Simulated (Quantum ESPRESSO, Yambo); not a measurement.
# Excitons of AlP (F-43m): kernels and approximations, part 2 of 4

Wanted: excitons and ε₂ of AlP (F-43m), with cost.

Quantum ESPRESSO 7.5 and Yambo 5.3.0; PBE and many-body steps on it, plane waves. Known limits of the many-body steps: not at the basis limit; coarse k mesh; bindings not settled in the k mesh.

So far. Step 4 (Screening and self-energy, 4×4×4 mesh, 97 bands …): The gap on the mesh goes from 1.59 eV to 2.37 eV, a correction of +0.79 eV. Step 5 (Empty states on the mesh, 4×4×4 mesh, 13 bands): On this mesh the gap is 1.587 eV.

## Step 7: Excitons

Optical absorption needs the electron-hole interaction, solved here in a basis of vertical transitions on the mesh.

This step: Bethe-Salpeter equation on PBE with a scissors shift, plane waves, norm-conserving pseudopotentials.

The input, bse3.in:

```
optics
bss
bse
em1s
dipoles
rim_cut
RandQpts= 1000000
RandGvec= 1 RL
Chimod= "HARTREE"
BSKmod= "SEX"
BSEmod= "resonant"
BSSmod= "d"
BSENGexx= 20 Ry
BSENGBlk= 4 Ry
% BSEQptR
 1 | 1 |
%
% BSEBands
 2 | 8 |
%
% BEnRange
 0 | 6 | eV
%
% BDmRange
 0.1 | 0.1 | eV
%
BEnSteps= 121
% BLongDir
 1 | 0 | 0 |
%
% BndsRnXs
 1 | 13 |
%
NGsBlkXs= 4 Ry
% LongDrXs
 1 | 1 | 1 |
%
% KfnQP_E
 0.912 | 1.0 | 1.0 |
%
WRbsWF
FFTGvecs= 30 Ry
```

Run with:

```sh
> OMP_NUM_THREADS=1 mpirun -n 8 yambo -F bse3.in -J bse3 -C bse3 > bse3.log
```

Log:

```text
 Yambo, version 5.3.0

 [02] CORE Variables Setup
 =========================

  [... cell, symmetries and grids as in the set-up ...]

  [02.05] Energies & Occupations
  ==============================

  [X] === General ===
  [X] Electronic Temperature                        :  0.000000  0.000000 [eV K]
  [X] Bosonic    Temperature                        :  0.000000  0.000000 [eV K]
  [X] Finite Temperature mode                       : no
  [X] El. density                                   :  0.19520E+24 [cm-3]
  [X] Fermi Level                                   :  4.968685 [eV]

  [X] === Gaps and Widths ===
  [X] Conduction Band Min                           :  1.587493 [eV]
  [X] Valence Band Max                              :  0.000000 [eV]
  [X] Filled Bands                                  :   4
  [X] Empty Bands                                   :   5  13
  [X] Direct Gap                                    :  3.223031 [eV]
  [X] Direct Gap localized at k                     :  1
  [X] Indirect Gap                                  :  1.587493 [eV]
  [X] Indirect Gap between kpts                     :   1   7
  [X] Last valence band width                       :  2.793086 [eV]
  [X] 1st conduction band width                     :  2.732312 [eV]

 [03] Transferred momenta grid and indexing
 ==========================================

 [BZ sampling] Q-grid is User defined and/or read from the database

 IBZ Q-points                                      :   8
 BZ  Q-points                                      :   64

 K/Q-points units:
 rlu = crystal or reduced units; cc = cartesian coordinates; iku = interal k-units

 Q [1]          [rlu]:  0.000000  0.000000  0.000000
 Q [2]          [rlu]: -0.18140E-16 -0.18140E-16  0.25000
 Q [3]          [rlu]:  0.36281E-16  0.36281E-16 -0.50000
 Q [4]          [rlu]:  0.20742E-16  0.25000      0.25000
 Q [5]          [rlu]:  0.13669E-16  0.25000      0.50000
 Q [6]          [rlu]:  0.85251E-17  0.25000     -0.25000
 Q [7]          [rlu]: -0.41485E-16 -0.50000     -0.50000
 Q [8]          [rlu]:  0.250000 -0.500000 -0.250000

  [03.01] X + BSE indexes
  =======================

   [03.01.01] Sigma indexes
   ========================

 [04] Coloumb potential Random Integration (RIM)
 ===============================================

  [04.01] RIM initialization
  ==========================

  * Diagonal components only detected *

  8 x (sBL volume)        :  0.112110 [a.u.]
  sBZ random points       :  1000000
  Points outside the sBZ  :   7999624
  RL volume               :  0.896880 [a.u.]
  Integrated volume       :  0.896922 [a.u.]

  [04.02] RIM integrals
  =====================

  Gamma point sphere radius             :  0.087465 [a.u.]
  Points outside the sphere             :   799635
  [Int_sBZ(q=0) 1/q^2]*(Vol_sBZ)^(-1/3) =:  7.763403
                                 should be <:  7.795600

  Summary of Coulomb integrals for non-metallic bands |Q|[au] RIM/Bare

  Q [1] 0.100000E-4 0.995870 * Q [2] 0.263062 1.064892
  Q [4] 0.303758 1.062895 * Q [6] 0.429579 1.025361
  Q [5] 0.503726 1.018901 * Q [3] 0.526125 1.016443
  Q [7] 0.607517 1.013461 * Q [8] 0.679224 1.010531

 [05] External/Internal QP corrections
 =====================================

 [QP_apply] Action to be applied: USER defined scissor

  [05.01]  QP corrections report
  ==============================

  [K+QP] === General ===
  [K+QP] Electronic Temperature                     :  0.000000  0.000000 [eV K]
  [K+QP] Bosonic    Temperature                     :  0.000000  0.000000 [eV K]
  [K+QP] Finite Temperature mode                    : no
  [K+QP] El. density                                :  0.19520E+24 [cm-3]
  [K+QP] Fermi Level                                :  0.000000 [eV]

  [K+QP] === Gaps and Widths ===
  [K+QP] Conduction Band Min                        :  2.499493 [eV]
  [K+QP] Valence Band Max                           :  0.000000 [eV]
  [K+QP] Filled Bands                               :   4
[...]

 [11] Game Over & Game summary
```

The job ended (8 MPI ranks of AMD EPYC 7B13 (Zen 3), shared host).

Numbers from this step:

| Item | Value |
| --- | --- |
| transitions in the window | 768 |
| direct gap of the transition levels | 4.135 eV |
| lowest state | 3.860 eV |
| first strong exciton (over a fiftieth of the strongest listed) | 3.860 eV |
| binding of the lowest state below the direct gap | 0.2752 eV |
| Coulomb term of one mesh cell | 0.2772 eV |

The binding is 0.99 times the screened Coulomb term of one mesh cell (0.28 eV), so it is not shown settled.

The lowest state lies at 3.860 eV, 0.275 eV under the direct gap.

Lines within 3 meV are set at the lowest of them, and the highest group, which the list may cut short, is left out. Exciton lines, with heights relative to the strongest:

```
position (eV)  lines merged  strength, relative
        3.860             3                  80
        4.130             3                 100
        4.170             3                 0.1
        4.190             2                 0.0
        4.324             3                 0.0
        4.353             3                  19
        4.406             6                  10
```

The ε₂ has structure finer than the step of the table below, so its rows give means over 0.2 eV, whole bins alone (the curve runs from 0 to 6 eV). Peaks (eV: height): BSE 3.85: 58.7, 4.15: 71.6, 4.85: 36.2; no electron-hole interaction 4.65: 47.5, 5.25: 65.2.

Field along x; broadening 0.1 eV; transition window only. Limits: finite bands, cutoff and mesh; coarse k mesh; exciton not shown settled in the k mesh. The ε₂ by photon energy; means over each step:

```
photon energy (eV)    BSE  no electron-hole interaction
               0.2  0.128                        0.0930
               0.4  0.141                         0.101
               0.6  0.156                         0.110
               0.8  0.175                         0.121
               1.0  0.197                         0.133
               1.2  0.223                         0.147
               1.4  0.255                         0.164
               1.6  0.295                         0.184
               1.8  0.346                         0.208
               2.0  0.411                         0.237
               2.2  0.499                         0.272
               2.4  0.618                         0.318
               2.6  0.790                         0.376
               2.8   1.05                         0.453
               3.0   1.48                         0.560
               3.2   2.28                         0.714
               3.4   4.10                         0.953
               3.6   10.3                          1.37
               3.8   41.7                          2.30
               4.0   50.8                          5.89
               4.2   53.8                          11.3
               4.4   26.7                          24.2
               4.6   15.1                          42.0
               4.8   31.4                          21.6
               5.0   28.7                          25.8
               5.2   14.7                          52.3
               5.4   8.37                          44.2
               5.6   3.42                          26.7
               5.8   3.33                          7.79
```

## Step 8: Triplet (no exchange term)

bse4.in, as its differences from bse3.in of step 7:

```diff
@@ -12,3 +12,3 @@
 BSSmod= "d"
-BSENGexx= 20 Ry
+BSENGexx= 1 RL
 BSENGBlk= 4 Ry
```

Run with:

```sh
> OMP_NUM_THREADS=1 mpirun -n 8 yambo -F bse4.in -J bse4,bse3_W -C bse4 > bse4.log
```

Log:

```text
 Yambo, version 5.3.0

 [02] CORE Variables Setup
 =========================

  [... cell, symmetries and grids as in the set-up ...]

  [02.05] Energies & Occupations
  ==============================

  [X] === General ===
  [X] Electronic Temperature                        :  0.000000  0.000000 [eV K]
  [X] Bosonic    Temperature                        :  0.000000  0.000000 [eV K]
  [X] Finite Temperature mode                       : no
  [X] El. density                                   :  0.19520E+24 [cm-3]
  [X] Fermi Level                                   :  4.968685 [eV]

  [X] === Gaps and Widths ===
  [X] Conduction Band Min                           :  1.587493 [eV]
  [X] Valence Band Max                              :  0.000000 [eV]
  [X] Filled Bands                                  :   4
  [X] Empty Bands                                   :   5  13
  [X] Direct Gap                                    :  3.223031 [eV]
  [X] Direct Gap localized at k                     :  1
  [X] Indirect Gap                                  :  1.587493 [eV]
  [X] Indirect Gap between kpts                     :   1   7
  [X] Last valence band width                       :  2.793086 [eV]
  [X] 1st conduction band width                     :  2.732312 [eV]

 [03] Transferred momenta grid and indexing
 ==========================================

 IBZ Q-points                                      :   8
 BZ  Q-points                                      :   64

 K/Q-points units:
 rlu = crystal or reduced units; cc = cartesian coordinates; iku = interal k-units

 Q [1]          [rlu]:  0.000000  0.000000  0.000000
 Q [2]          [rlu]: -0.18140E-16 -0.18140E-16  0.25000
 Q [3]          [rlu]:  0.36281E-16  0.36281E-16 -0.50000
[...]

 [11] Game Over & Game summary
[key lines of the parts left out:]
```

The lowest triplet lies at 3.797 eV; without spin-orbit coupling triplets are dark, so no spectrum is read.

## Step 9: Empty states on the mesh, 6×6×6 mesh, 13 bands

This step: Quantum ESPRESSO 7.5; DFT, PBE, plane waves, norm-conserving pseudopotentials.

The input, pw.in:

```
&control
  calculation = 'nscf'
  prefix = 'x'
  outdir = 'o'
  pseudo_dir = 'pseudo'
/
&system
  ibrav = 0
  nat = 2
  ntyp = 2
  ecutwfc = 36.0
  nbnd = 13
  force_symmorphic = .true.
/
&electrons
  conv_thr = 1e-9
  electron_maxstep = 80
  diago_full_acc = .true.
  diago_thr_init = 5e-6
/
ATOMIC_SPECIES
  Al 26.982 Al.upf
  P 30.974 P.upf
CELL_PARAMETERS angstrom
  -0.0000000000 2.7364837130 2.7364837130
  2.7364837130 -0.0000000000 2.7364837130
  2.7364837130 2.7364837130 -0.0000000000
ATOMIC_POSITIONS crystal
  Al 0.0000000000 0.0000000000 0.0000000000
  P 0.7500000000 0.7500000000 0.7500000000
K_POINTS automatic
  6 6 6 0 0 0
```

Run with:

```sh
> OMP_NUM_THREADS=1 mpirun -n 8 pw.x -nk 4 -in pw.in > pw.out
```

Log:

```text
[banner, memory and clock lines left out]
Program PWSCF v.7.5 starts

     Atomic positions and unit cell read from directory:
     o/x.save/

     Message from routine setup:
     using ibrav=0 with symmetry is DISCOURAGED, use correct ibrav instead

     bravais-lattice index     =            0
     lattice parameter (alat)  =       7.3132  a.u.
     unit-cell volume          =     276.5701 (a.u.)^3
     number of atoms/cell      =            2
     number of atomic types    =            2
     number of electrons       =         8.00
[...]
13.7753  13.7753  15.2140  17.2057  17.2057

          k = 0.1179 0.1179-0.1179 (   989 PWs)   bands (ev):

    -6.1996   3.1005   4.7276   4.7276   8.5508   9.9475   9.9475  10.5828
    13.1444  13.1444  15.7977  17.0830  19.0511

          k = 0.2357 0.2357-0.2357 (  1008 PWs)   bands (ev):

    -5.4184   0.6504   4.3578   4.3578   7.9875  10.0048  10.0048  12.8550
    14.0666  14.0666  15.2558  20.1727  20.5827

          k =-0.3536-0.3536 0.3536 (  1008 PWs)   bands (ev):

     [... further k-points ...]

     highest occupied, lowest unoccupied level (ev):     4.9687    6.5562

     XML data file, pseudopotentials, collected wavefunctions
```

It took 1.1 s on 8 MPI ranks; peak memory 0.05 GiB; 7.3 s of CPU time.

Numbers from this step:

- gap: 1.587 eV
- k of the valence top: 0, 0, 0
- k of the conduction bottom: 0, -0.5, -0.5
- least direct gap: 3.223 eV
- k points computed: 16
- lowest point of the top converged band, above the valence top: 12.24 eV

On this mesh the gap is 1.587 eV.

## Step 10: Conversion and set-up

This step: Yambo 5.3.0; conversion and set-up on PBE, plane waves, norm-conserving pseudopotentials.

Run with:

```sh
> (cd o/x.save; p2y > p2y.log; mv SAVE ../..); yambo > setup.log
```

Log:

```text
 Yambo, version 5.3.0

 [02] CORE Variables Setup
 =========================

  [02.01] Unit cells
  ==================

  Cell kind             :  FCC
  Atoms in the cell     :  Al  P
  number of Al atoms    :  1
  number of P  atoms    :  1

  List of atomic masses
  Mass of Al    :  26.98200
  Mass of P     :  30.97400

  List of atomic coordinates    : [cc]
  Al1       :  0.000000  0.000000  0.000000  order 1
  P1       :  7.756807  7.756807  7.756807  order 2

  Alat factors          :  5.171205  5.171205  5.171205 [a.u.]
  Direct lattice volume :  276.5701 [a.u.]
[...]
Q [ 1]         [rlu]:  0.000000  0.000000  0.000000
 Q [ 2]         [rlu]:  0.25979E-16  0.25979E-16  0.16667
 Q [ 3]         [rlu]:  0.51958E-16  0.51958E-16  0.33333
[...]
Q [ 8]         [rlu]:  0.36281E-16  0.16667     -0.33333
 Q [ 9]         [rlu]: -0.51958E-16  0.16667     -0.16667
 Q [10]         [rlu]: -0.28014E-17  0.33333      0.33333
     [... 4 further rows ...]
 Q [15]         [rlu]:  0.166667  0.333333 -0.333333
 Q [16]         [rlu]:  0.166667 -0.500000 -0.333333

  [03.01] X indexes
  =================

   [03.01.01] Sigma indexes
   ========================

 [06] Game Over & Game summary
```

(Part 2 of 4 ends here.)

[Paths, hosts, dates, memory and timing lines, banners, echoed tables and standing remarks are left out of the program output.]

[Logs are printed without paths, hosts, clocks, repeated set-up lines and the standing remarks that a program may print on its own settings, such as how far it seeks lower states.]

[Runs of the session that timed out or met a known fault of the program may be left out.]

[Hosts, paths, dates, database ids (printed as entryN), source tags and the programs' standing remarks are cut or masked in the printed files.]
